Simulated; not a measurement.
# Bands by layer and vacuum level of monolayer P, part 2 of 2

Wanted: the bands by layer, the work function or ionisation potential, and valence spectra of monolayer P.

DFT, PBEsol, plane-wave PAW, default files, scalar-relativistic.

So far, gap on the k-mesh (eV): step 2 (relaxation) 0.701.

**3. Bands by layer (continued)**

A(k,E), middle over k along the path and E. Zero: valence-band maximum.

Ten even steps from '_' (0.00 eV⁻¹) to '@' (1.03 eV⁻¹), each cell a mean:
```
**--....::--==::::::--..::__::----::::++..__..==**==----++##
::====--::....==--..::::..::..__--++**--....::**####++--::::
....::..::::::..++..__--::::....::..==##****++::..::--++--..
======**::____::..--__::++::--==__::**......____________::--
__..::--==----..__::==::::++**==--**..______________________
________..::::::::..::----::::--++..________________________
____________......__________________________________________
__::::____::------::..______________________________________
--::__..::..________::::______________________________--==::
**..__::::____________..::________....::::::..____..====++%%
::::::::..............::::--..::====----::::--====--..____..
..====::....::::..____..::==**++..______________..________..
****==__________....__..::--++==..________________::::..::++
**==++--..________........--::--++..__________..++++++**@@%%
..--::++==----::______::--..____..==::______..==::____----..
____::--++::..--::::--::..________..==::____==::______==____
______..::++====##++....::==****--....======::______--..____
__________........==******++==++####**++%%##..____::--______
__________..----======--::..______..----..::++----==________
________..--::....__..______________________..--==..________
______....____________..____________________________________
______..____________________________________________________
```
Columns: k along the path (Å⁻¹) from 0 to 3.33; rows upwards: E (eV) from -7.35 to 3.59.

Peaks of A(k,E) at the labelled points: for each region the eleven nearest the zero at most, each over 6 % of that point's highest, and the highest may be left out; weight and spread sum the levels within three half widths or 0.3 eV, so near peaks share levels. Peaks of the spectral function, the first 40 of 71 rows:

| point | weight on | E (eV) | A (1/eV) | weight near the peak | rms spread of levels (eV) |
| --- | --- | --- | --- | --- | --- |
| X | total | -3.17 | 4.701 | 4 | 0.222 |
| X | total | -2.73 | 4.728 | 4 | 0.222 |
| X | total | -1.05 | 4.318 | 2 | 0 |
| X | total | 1.93 | 4.349 | 2 | 0 |
| X | total | 3.29 | 5.11 | 4 | 0.159 |
| X | total | 3.59 | 5.099 | 4 | 0.159 |
| X | top | -3.17 | 1.053 | 0.609 | 0.18 |
| X | top | -2.75 | 0.384 | 0.609 | 0.18 |
| X | top | -1.05 | 0.412 | 0.189 | 0 |
| X | top | 1.93 | 0.651 | 0.299 | 0 |
| X | top | 3.59 | 1.155 | 0.679 | 0.137 |
| X | middle | -3.17 | 1.094 | 0.906 | 0.221 |
| X | middle | -2.73 | 1.048 | 0.906 | 0.221 |
| X | middle | -1.05 | 1.47 | 0.686 | 0 |
| X | middle | 1.93 | 0.668 | 0.305 | 0 |
| X | middle | 3.29 | 0.954 | 0.675 | 0.157 |
| X | middle | 3.59 | 0.767 | 0.675 | 0.157 |
| Γ | total | -4.81 | 2.513 | 2 | 0.188 |
| Γ | total | -4.45 | 2.538 | 2 | 0.188 |
| Γ | total | -3.67 | 2.285 | 1 | 0 |
| Γ | total | -1.91 | 4.281 | 2 | 0.012 |
| Γ | total | -0.01 | 2.289 | 1 | 0 |
| Γ | total | 0.71 | 2.381 | 1 | 0 |
| Γ | total | 1.31 | 2.341 | 1 | 0 |
| Γ | total | 2.51 | 2.277 | 1 | 0 |
| Γ | total | 3.37 | 2.314 | 1 | 0 |
| Γ | top | -4.79 | 0.272 | 0.27 | 0.181 |
| Γ | top | -4.45 | 0.406 | 0.27 | 0.181 |
| Γ | top | -3.69 | 0.14 | 0.054 | 0 |
| Γ | top | -1.91 | 0.563 | 0.262 | 0.011 |
| Γ | top | -0.01 | 0.511 | 0.225 | 0 |
| Γ | top | 0.69 | 0.592 | 0.26 | 0 |
| Γ | top | 1.31 | 0.287 | 0.113 | 0 |
| Γ | top | 2.51 | 0.247 | 0.106 | 0 |
| Γ | top | 3.37 | 0.136 | 0.046 | 0 |
| Γ | middle | -5.87 | 0.699 | 0.32 | 0 |
| Γ | middle | -4.81 | 0.722 | 0.392 | 0.147 |
| Γ | middle | -3.67 | 0.598 | 0.27 | 0 |
| Γ | middle | -1.91 | 0.454 | 0.209 | 0.012 |
| Γ | middle | -0.01 | 0.569 | 0.256 | 0 |

The DOS has structure finer than the step of the table below, so its rows give means over 1 eV, whole bins alone (the curve runs from -17.1 to 5.03 eV). Peaks (eV: height): total -9.3: 3.51, -3.5: 4.01, 2.5: 4.69, 2.8: 3.74, 3.1: 3.65, 3.6: 4.36, 4.5: 4.05; P 3p -5.2: 2.73, -3.5: 3.51, -1.6: 2.64, 1.8: 2.49, 2.5: 3.36, 3.1: 2.73, 3.6: 3.19; P 3s -14.5: 1.13, -13.2: 1.09, -12.6: 1.92, -12.0: 1.38, -9.8: 1.25, -9.3: 2.10, -8.6: 1.26.

The DOS by E, zero at the valence-band maximum; means over each step; values in states/eV/cell:

| E (eV) | total | P 3p | P 3s |
| --- | --- | --- | --- |
| -16 | 7.7e-4 | 9.1e-5 | 6.7e-4 |
| -15 | 0.617 | 0.125 | 0.490 |
| -14 | 0.849 | 0.237 | 0.608 |
| -13 | 1.16 | 0.317 | 0.838 |
| -12 | 1.16 | 0.314 | 0.834 |
| -11 | 0.382 | 0.128 | 0.252 |
| -10 | 0.947 | 0.373 | 0.564 |
| -9 | 1.43 | 0.587 | 0.826 |
| -8 | 0.739 | 0.342 | 0.388 |
| -7 | 0.309 | 0.160 | 0.144 |
| -6 | 1.42 | 1.22 | 0.174 |
| -5 | 2.21 | 1.95 | 0.216 |
| -4 | 1.83 | 1.48 | 0.309 |
| -3 | 2.42 | 2.14 | 0.229 |
| -2 | 2.26 | 1.91 | 0.287 |
| -1 | 2.01 | 1.68 | 0.268 |
| 0 | 0.263 | 0.225 | 0.0264 |
| 1 | 0.972 | 0.695 | 0.151 |
| 2 | 2.73 | 1.98 | 0.355 |
| 3 | 3.24 | 2.36 | 0.313 |
| 4 | 2.51 | 1.73 | 0.177 |

This run's widths, added to any smearing of the DOS itself: Gaussian 0.1 eV, Lorentzian 0.1 eV. Table of intensity by binding energy, zero at the valence-band maximum; values in % of the maximum within 13 eV:

| binding energy (eV) | 21.2 eV | 100 eV | 900 eV | 1486.7 eV | 5414.7 eV |
| --- | --- | --- | --- | --- | --- |
| -1 | 0.598 | 0.621 | 0.462 | 0.380 | 0.256 |
| 0 | 12.9 | 12.7 | 8.62 | 6.74 | 3.93 |
| 1 | 61.1 | 62.5 | 45.8 | 37.4 | 24.7 |
| 2 | 71.6 | 73.3 | 53.8 | 44.0 | 29.1 |
| 3 | 78.0 | 76.7 | 52.1 | 40.8 | 23.7 |
| 4 | 56.4 | 59.1 | 45.3 | 37.8 | 26.5 |
| 5 | 76.2 | 74.6 | 50.1 | 38.9 | 22.1 |
| 6 | 49.8 | 49.6 | 34.5 | 27.4 | 16.7 |
| 7 | 2.55 | 3.35 | 3.43 | 3.22 | 2.89 |
| 8 | 12.1 | 19.9 | 25.0 | 24.8 | 24.4 |
| 9 | 13.7 | 23.7 | 30.8 | 30.8 | 30.7 |
| 10 | 15.6 | 26.9 | 34.5 | 34.4 | 34.3 |
| 11 | 5.01 | 10.7 | 14.6 | 14.7 | 15.0 |
| 12 | - | 42.9 | 63.1 | 64.9 | 67.5 |
| 13 | - | 26.6 | 38.7 | 39.6 | 41.1 |
| 14 | - | 27.1 | 39.5 | 40.5 | 41.9 |
| 15 | - | 23.0 | 35.9 | 37.4 | 39.5 |
| 16 | - | 0.555 | 0.805 | 0.825 | 0.855 |
| 17 | - | 0.231 | 0.315 | 0.318 | 0.323 |

Maxima picked by a test of local sharpness, so broad peaks and shoulders can be missing; peaks within 0.45 eV of a curve's cut are left out. Valence peaks, by row, the first 40 of 70 rows:

| photon energy (eV) | binding energy (eV) | height (% of the maximum within 13 eV) | main shell | its share (%) |
| --- | --- | --- | --- | --- |
| 21.2 | 9.798 | 29.35 | P 3p | 77.74 |
| 21.2 | 9.248 | 44.08 | P 3p | 77.97 |
| 21.2 | 8.548 | 29.85 | P 3p | 81.4 |
| 21.2 | 7.598 | 24.31 | P 3p | 85.36 |
| 21.2 | 5.848 | 64.21 | P 3p | 98.75 |
| 21.2 | 5.148 | 83.19 | P 3p | 98.48 |
| 21.2 | 4.548 | 49.29 | P 3p | 95.39 |
| 21.2 | 4.048 | 58.97 | P 3p | 96.59 |
| 21.2 | 3.398 | 100 | P 3p | 97.69 |
| 21.2 | 1.998 | 73.11 | P 3p | 97.04 |
| 21.2 | 1.598 | 83.95 | P 3p | 96.9 |
| 21.2 | 1.198 | 67.71 | P 3p | 96.89 |
| 21.2 | 0.8981 | 61.92 | P 3p | 97.34 |
| 21.2 | 0.09812 | 15.86 | P 3p | 97.92 |
| 100 | 12.5 | 63.48 | P 3s | 71.55 |
| 100 | 12 | 44.42 | P 3s | 72.81 |
| 100 | 9.748 | 51.67 | P 3s | 59.82 |
| 100 | 9.248 | 76.83 | P 3s | 59.1 |
| 100 | 8.548 | 48.2 | P 3s | 53.91 |
| 100 | 5.848 | 61.69 | P 3p | 93.87 |
| 100 | 5.148 | 80.75 | P 3p | 92.65 |
| 100 | 4.498 | 54.48 | P 3p | 77.55 |
| 100 | 4.048 | 61.4 | P 3p | 84.71 |
| 100 | 3.398 | 100 | P 3p | 89.2 |
| 100 | 1.998 | 74.9 | P 3p | 86.51 |
| 100 | 1.598 | 86.42 | P 3p | 85.95 |
| 100 | 1.198 | 69.75 | P 3p | 85.88 |
| 100 | 0.8981 | 62.72 | P 3p | 87.75 |
| 900 | 14.5 | 51.1 | P 3s | 89.87 |
| 900 | 13.15 | 56.75 | P 3s | 88.72 |
| 900 | 12.5 | 92.4 | P 3s | 88.88 |
| 900 | 12 | 65.35 | P 3s | 89.48 |
| 900 | 9.748 | 67.71 | P 3s | 82.55 |
| 900 | 9.248 | 100 | P 3s | 82.12 |
| 900 | 8.548 | 59.63 | P 3s | 78.8 |
| 900 | 5.098 | 53.57 | P 3p | 78.71 |
| 900 | 4.448 | 47.3 | P 3s | 50.81 |
| 900 | 4.048 | 46.57 | P 3p | 63.55 |
| 900 | 3.398 | 70.28 | P 3p | 72.23 |
| 900 | 1.998 | 55.14 | P 3p | 66.86 |

From the valence-band maximum. The planar mean, electrostatic potential by z:

| z (Å) | planar mean, electrostatic potential (eV) |
| --- | --- |
| 0.0 | 4.90 |
| 0.5 | 4.90 |
| 1.0 | 4.90 |
| 1.5 | 4.90 |
| 2.0 | 4.90 |
| 2.5 | 4.90 |
| 3.0 | 4.90 |
| 3.5 | 4.90 |
| 4.0 | 4.90 |
| 4.5 | 4.89 |
| 5.0 | 4.87 |
| 5.5 | 4.76 |
| 6.0 | 4.25 |
| 6.5 | 1.88 |
| 7.0 | -7.37 |
| 7.5 | -15.5 |
| 8.0 | -8.63 |
| 8.5 | -0.603 |
| 9.0 | -5.39 |
| 9.5 | -15.2 |
| 10.0 | -10.7 |
| 10.5 | 0.449 |
| 11.0 | 3.92 |
| 11.5 | 4.69 |
| 12.0 | 4.86 |
| 12.5 | 4.89 |
| 13.0 | 4.90 |
| 13.5 | 4.90 |
| 14.0 | 4.90 |
| 14.5 | 4.90 |
| 15.0 | 4.90 |
| 15.5 | 4.90 |
| 16.0 | 4.90 |
| 16.5 | 4.90 |

The intensity has structure finer than the step of the table below, so its rows give means over 1 eV, whole bins alone (the curve runs from -17.1 to 1.43 eV). Peaks (eV: height): P K-beta -5.1: 86.4, -3.3: 99.9, -1.7: 93.5; P K-beta, E along x -3.3: 111, -1.7: 93.8; P K-beta, E along y -9.7: 34.1, -5.2: 96.8, -3.4: 91.7; P K-beta, E along z -3.2: 97.7, -1.4: 144; P L2,3 -12.5: 99.6, -9.3: 91.2, -4.4: 31.3, -1.6: 32.3.

Shapes are the site's partial DOS without matrix elements, which overweights lines from ligand s bands. Intensity against emission energy less the core level's binding energy, zero at the valence-band maximum; means over each step; values in % of the unpolarised maximum:

| emission energy less the core level's binding energy (eV) | P K-beta | P K-beta, E along x | P K-beta, E along y | P K-beta, E along z | P L2,3 |
| --- | --- | --- | --- | --- | --- |
| -16 | 1.58 | 1.58 | 1.41 | 1.75 | 1.76 |
| -15 | 6.35 | 6.53 | 5.54 | 6.97 | 39.7 |
| -14 | 11.4 | 12.8 | 12.1 | 9.14 | 51.9 |
| -13 | 14.9 | 16.8 | 16.9 | 10.9 | 69.2 |
| -12 | 14.4 | 12.4 | 19.7 | 11.1 | 69.9 |
| -11 | 9.39 | 6.82 | 14.7 | 6.62 | 21.2 |
| -10 | 18.8 | 15.8 | 27.5 | 13.2 | 48.9 |
| -9 | 24.6 | 28.1 | 22.3 | 23.4 | 65.1 |
| -8 | 18.8 | 20.4 | 18.1 | 17.8 | 32.6 |
| -7 | 20.1 | 21.6 | 18.1 | 20.6 | 14.7 |
| -6 | 56.5 | 56.9 | 68.9 | 43.8 | 15.3 |
| -5 | 81.6 | 81.5 | 90.9 | 72.3 | 18.8 |
| -4 | 79.8 | 82.7 | 77.9 | 78.7 | 26.1 |
| -3 | 89.3 | 98.7 | 80.4 | 88.9 | 18.3 |
| -2 | 84.9 | 85.5 | 56.1 | 113 | 23.6 |
| -1 | 70.7 | 71.2 | 23.1 | 118 | 22.1 |
| 0 | 21.3 | 21.5 | 5.72 | 36.6 | 3.00 |

Recipe: projected DOS times atomic cross section and asymmetry factor (unpolarised light, 54.7° from the beam), occupied states only, Fermi edge at 300 K, a Lorentzian width of 0.1 eV growing by 0 eV per eV of binding energy, and a resolution of 0.1 eV. Each atom is damped by exp[−depth/(λ cos θ)], θ = 45° from the normal, λ from the universal curve. Curves are cut 10 eV under the photon energy, above any shell that the free atom's threshold puts out of reach, or at the lower edge of the window: 11.2 eV at 21.2 eV, 17.1 eV at 100 eV, 17.1 eV at 900 eV, 17.1 eV at 1486.7 eV and 17.1 eV at 5414.7 eV. Matrix elements of the solid and inelastic losses aren't modelled, nor non-dipole terms, which matter above 3 keV.

How the area divides among the shells (%):

| shell | 21.2 eV | 100 eV | 900 eV | 1486.7 eV | 5414.7 eV |
| --- | --- | --- | --- | --- | --- |
| P 3s | 5.3 | 32.0 | 59.9 | 69.7 | 88.2 |
| P 3p | 94.7 | 68.0 | 40.1 | 30.3 | 11.8 |

Cross sections used, in Mb an electron:

| shell | 21.2 eV | 100 eV | 900 eV | 1486.7 eV | 5414.7 eV |
| --- | --- | --- | --- | --- | --- |
| P 3s | 0.075 | 0.097 | 0.0022 | 7.5e-4 | 3.1e-5 |
| P 3p | 0.40 | 0.10 | 7.2e-4 | 1.6e-4 | 2.0e-6 |

Regions along c: top from 10.1 to 13.6 Å, middle from 8.0 to 9.2 Å. The middle region lies between layers and holds no atom.

States with weight above 0.08 nearest the zero at X of the zone, within the window kept, -7.4 to 3.6 eV (levels that the program groups as degenerate share a row):

| E (eV) | weight, total | weight, top | weight, middle |
| --- | --- | --- | --- |
| -3.16 | 2.00 | 0.48 | 0.47 |
| -2.72 | 2.00 | 0.13 | 0.44 |
| -1.04 | 2.00 | 0.19 | 0.69 |
| 1.93 | 2.00 | 0.30 | 0.30 |
| 3.29 | 2.00 | 0.17 | 0.39 |
| 3.60 | 2.00 | 0.51 | 0.28 |

States with weight above 0.08 nearest the zero at Γ of the zone, within the window kept, -7.4 to 3.6 eV (levels that the program groups as degenerate share a row):

| E (eV) | weight, total | weight, top | weight, middle |
| --- | --- | --- | --- |
| -4.81 | 1.00 | 0.10 | 0.32 |
| -4.43 | 1.00 | 0.17 | 0.07 |
| -3.67 | 1.00 | 0.05 | 0.27 |
| -1.92 | 1.00 | 0.17 | 0.09 |
| -1.90 | 1.00 | 0.09 | 0.12 |
| 0.00 | 1.00 | 0.23 | 0.26 |
| 0.70 | 1.00 | 0.26 | 0.14 |
| 1.31 | 1.00 | 0.11 | 0.25 |
| 2.52 | 1.00 | 0.11 | 0.18 |
| 3.38 | 1.00 | 0.05 | 0.31 |

States with weight above 0.08 nearest the zero at Y of the zone, within the window kept, -7.4 to 3.6 eV (levels that the program groups as degenerate share a row):

| E (eV) | weight, total | weight, top | weight, middle |
| --- | --- | --- | --- |
| -4.84 | 2.00 | 0.15 | 0.72 |
| -2.77 | 2.00 | 0.22 | 0.45 |
| -2.09 | 2.00 | 0.44 | 0.50 |
| 1.25 | 2.00 | 0.25 | 0.42 |
| 1.82 | 2.00 | 0.24 | 0.33 |
| 3.47 | 2.00 | 0.50 | 0.28 |

States with weight above 0.08 nearest the zero at S of the zone, within the window kept, -7.4 to 3.6 eV (levels that the program groups as degenerate share a row):

| E (eV) | weight, total | weight, top | weight, middle |
| --- | --- | --- | --- |
| -5.10 | 2.00 | 0.22 | 0.47 |
| -5.01 | 2.00 | 0.24 | 0.43 |
| -1.37 | 2.00 | 0.49 | 0.34 |
| 2.35 | 2.00 | 0.47 | 0.52 |

The largest force component on a free atom is 0.030 eV/Å, a little over the usual target of 0.03 eV/Å.

**4. Summary of results**

- ionisation potential: 4.90 eV
- electron affinity (Kohn–Sham): 4.20 eV

The valence top of monolayer P lies 4.90 eV below the vacuum and the lowest empty level 4.20 eV. The gap on the path is nearly direct (the least direct gap, at Γ, is within 0.03 eV). At 21.2 eV the valence spectrum has its highest listed peaks within 10.8 eV at 1.2 eV (P 3p), 1.6 eV (P 3p), 2.0 eV (P 3p), 3.4 eV (P 3p) and 5.1 eV (P 3p). At 1486.7 eV the valence spectrum has its highest listed peaks within 16.7 eV at 8.5 eV (P 3s), 9.2 eV (P 3s), 9.7 eV (P 3s), 12.0 eV (P 3s) and 12.5 eV (P 3s). The shell named is the one with most of the intensity, cross sections included, not always the one with most states there. In the main run, from 1486.7 eV towards hard X-rays the P 3s share grows by 18 points, as its cross section falls more slowly with photon energy than those of the shells it gains on. The in-plane lattice is the parent's, not this functional's own, and band edges are sensitive to such strain. The affinity uses the Kohn–Sham gap, which is too small, so the true affinity is lower and the true ionisation potential usually higher.

What the underlying runs cost (P, 4 atoms, cutoff 420 eV), all on 4 threads of Arm Neoverse V2, shared host:

| run | level | k-mesh | wall time |
| --- | --- | --- | --- |
| relaxation of atoms | PBEsol+D3(BJ) | 6×6×1 | 3.1 s |
| SCF, states at listed k-points, fields at the nuclei and DOS | PBEsol | 6×8×1 | 4 s |

[Logs are printed without paths, hosts, clocks, repeated set-up lines and the standing remarks that a program may print on its own settings, such as how far it seeks lower states.]

[Hosts, paths, dates, database ids (printed as entryN), source tags and the programs' standing remarks are cut or masked in the printed files.]

[Maps of the electrostatic potential energy from the program leave out the sawtooth potential of an applied field or a dipole correction, so their vacuum need not be flat; work functions include it.]
